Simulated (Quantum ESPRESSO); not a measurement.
# Inequivalent k-points of a 4×4×4 mesh in tetragonal BaTiO₃

A band-structure calculation solves one eigenvalue problem for each k-point that symmetry doesn't reduce to another, so the cost of a ground-state run is close to proportional to the number of such points. For the polar tetragonal phase of BaTiO₃, space group P4mm, we count them on a Γ-centred 4×4×4 mesh, first by a rough division and then exactly.

## Which k-points share their energies

We start from the one-electron equation in a non-magnetic crystal,

H ψ = E ψ, with H = −(ħ²/2m)∇² + V(r),

where V is real and has the full symmetry of the crystal. For every lattice vector T, a Bloch state obeys

ψ(r + T) = exp(ik·T) ψ(r).

Let r → Rr + t be a symmetry operation of the crystal. The transformed function φ(r) = ψ(R⁻¹(r − t)) has the same energy as ψ, and

φ(r + T) = exp(ik·R⁻¹T) φ(r) = exp(i(Rk)·T) φ(r),

because R preserves scalar products. Thus φ belongs to Rk. The inverse operation leads back, so the whole set of energies agrees:

Eₙ(Rk) = Eₙ(k).

The translation t has dropped out, and only the point group P acts on k.

Since H is real, ψ* is also a solution with energy E, and its Bloch factor is exp(−ik·T). Hence

Eₙ(−k) = Eₙ(k).

This is time reversal in its spinless form. With spin-orbit coupling, the energies at k and −k still agree as a set.

The group G that acts on k is therefore P with inversion added. Two k-points that differ by a reciprocal-lattice vector have the same Bloch factors for all T and are one point; we write ≡ for this equality.

## Counting the classes

Let G_k be the set of operations with Rk ≡ k. Two operations R and S send k to the same image exactly when S⁻¹R lies in G_k. Each image is thus reached |G_k| times, and k has |G|/|G_k| distinct images, itself included.

If every point had the full |G| images, a mesh of N points would hold N/|G| classes. Points with fewer images can only raise the number, so this is a lower bound.

For the exact number, we give each point the weight 1/(number of its images), so that each class adds up to one:

N_irr = Σ_k |G_k|/|G|

The sum of |G_k| over k counts all pairs (R, k) with Rk ≡ k. Counted by operation instead of by point, it gives Burnside's lemma:

N_irr = (1/|G|) Σ_R F(R),

where F(R) is the number of mesh points that R leaves in place. The lemma requires that G map the mesh onto itself, which equal divisions and centring on Γ ensure here.

## The mesh of BaTiO₃

| quantity | symbol | value | unit | origin |
| --- | --- | --- | --- | --- |
| divisions along reciprocal vector 1 | n_1 | 4 | – | setting of the run |
| divisions along reciprocal vector 2 | n_2 | 4 | – | setting of the run |
| divisions along reciprocal vector 3 | n_3 | 4 | – | setting of the run |
| order of the point group | ∣P∣ | 8 | – | from the space group |
| order of the group acting on k (point group with k → −k added) | ∣G∣ | 16 | – | from the space group |
| mesh points with k ≡ −k | F(I) | 8 | – | 2 for each even division and 1 for each odd one, multiplied |

The point group 4mm has no inversion, so time reversal doubles it. Among the added operations is the mirror normal to the polar axis, which the crystal itself lacks.

The mesh holds

N = n₁ n₂ n₃ = 4 × 4 × 4 = 64 points,

and the rough division gives

N/|G| = 64/16 = 4.00.

For the exact count, we write k = (m₁, m₂, m₃)/4 in units of the reciprocal vectors, with each m taken modulo 4. A coordinate that changes sign stays in place for m = 0 and also for m = 2, on the zone face. The conditions for a fixed point are then:

- **Mirrors normal to a cell axis:** one coordinate is 0 or 2 and the others are free.
- **Diagonal mirrors:** m₁ ≡ m₂ or m₁ ≡ −m₂, with m₃ free.
- **Twofold rotations about the cell axes:** two coordinates are each 0 or 2.
- **Twofold rotations about the diagonals:** the diagonal condition holds and m₃ is 0 or 2.
- **Fourfold rotations:** m₁ = m₂ = 0 or 2, with m₃ free.
- **Fourfold rotoinversions:** as for the rotations, but m₃ is 0 or 2.
- **Inversion:** every coordinate is 0 or 2.

operations of G on this mesh, gathered by kind and by the number of mesh points that each leaves in place (from the rotation matrices in the basis of the cell: F counts the solutions of (Rᵀ − 1)k = integer vector on the mesh):

| kind of operation | number of operations | fixed points F of each | product |
| --- | --- | --- | --- |
| identity | 1 | 64 | 64 |
| mirror | 3 | 32 | 96 |
| mirror | 2 | 16 | 32 |
| twofold rotation | 3 | 16 | 48 |
| fourfold rotation | 2 | 8 | 16 |
| inversion | 1 | 8 | 8 |
| twofold rotation | 2 | 8 | 16 |
| fourfold rotoinversion | 2 | 4 | 8 |

The last column adds up to

Σ_R F(R) = 288,

and therefore

N_irr = 288/16 = 18.

A direct list confirms this. In the plane, the representatives (m₁, m₂) are (0,0), (1,0), (2,0), (1,1), (2,1) and (2,2); each occurs with m₃ = 0, 1 and 2.

The saving against the full mesh, and its share of the ideal factor |G|, are

N/N_irr = 64/18 = 3.56

η = 3.56/16 = 0.22.

With time reversal alone, the group contains only the identity and inversion, and the lemma gives

N_TR = (N + F(I))/2 = (64 + 8)/2 = 36.

| step | symbol | value | unit |
| --- | --- | --- | --- |
| points in the mesh | N | 64 | – |
| rough estimate | N/∣G∣ | 4.00 | – |
| sum of the products | Σ_R F(R) | 288 | – |
| irreducible k-points | N_irr | 18 | – |
| saving against the full mesh | N/N_irr | 3.56 | – |
| share of the ideal saving that is reached | η | 0.22 | – |
| count with time reversal alone | N_TR | 36 | – |

| quantity | this estimate | held against | unit | estimate less reference |
| --- | --- | --- | --- | --- |
| irreducible k-points, against the number that the program reduced the mesh to | 18 | 18 (a) | – | 0 |
| rough estimate, against the same number | 4.00 | 18 (a) | – | −14.0 (−78 %) |

(a) Full calculation: Quantum ESPRESSO 7.5, DFT, PBE, plane waves, norm-conserving pseudopotentials.

## What the count says about BaTiO₃

The reference is the number of points to which the program reduced the same mesh. The structure in that run goes back to an entry of the Crystallography Open Database, with all lattice vectors shortened by 2 %, which leaves the point group unchanged. The program applies the same symmetry rule, so the exact agreement checks the group G and the counting. It doesn't test the density functional, which plays no part in the reduction.

The rough division is too low by 14 points, or 78 %, and the derivation shows why. A point with all 16 images would need m₁ and m₂ to differ in magnitude and both to lie strictly between 0 and 2. Only the value 1 is available, so this mesh has no general point: every point lies on a mirror plane or on an equivalent zone face. The mirrors accordingly contribute 96 + 32 to the sum, twice the share of the identity. On denser meshes, the points on mirrors become a small fraction of the whole, and the saving approaches |G|.

The count sees the tetragonal shape of the crystal but not its polarity. Shifting the ions along the polar axis, the distortion that makes this phase ferroelectric, removes the inversion centre, but time reversal restores k → −k. A non-polar crystal with point group 4/mmm and the same primitive tetragonal lattice would need the same 18 points. The cubic phase would need fewer, because there (1,0,0) and (0,0,1) become equivalent.

An electric field along the polar axis also leaves the count unchanged. A sideways displacement or a shear strain can lower the symmetry and raise the number, up to 36 while time reversal holds. If magnetism together with spin-orbit coupling removes the equality of k and −k as well, and no point operation survives, all 64 points must be calculated.

Wall times in the study that this comes from, which may hold more runs than are used here (Quantum ESPRESSO's pw.x, PBE, BaTiO3, 5 atoms, cutoff 76 Ry), all on 4 MPI ranks of Arm Neoverse N1, shared host:

| run | k-mesh | bands | runs | wall time |
| --- | --- | --- | --- | --- |
| SCF | 6×6×6 | – | 5 | 47 to 53 s each |
| states at fixed density | 4×4×4 | 165 | 1 | 58 s |

Each time is that of one step. Some steps read the files of earlier runs, which need not all be listed here.
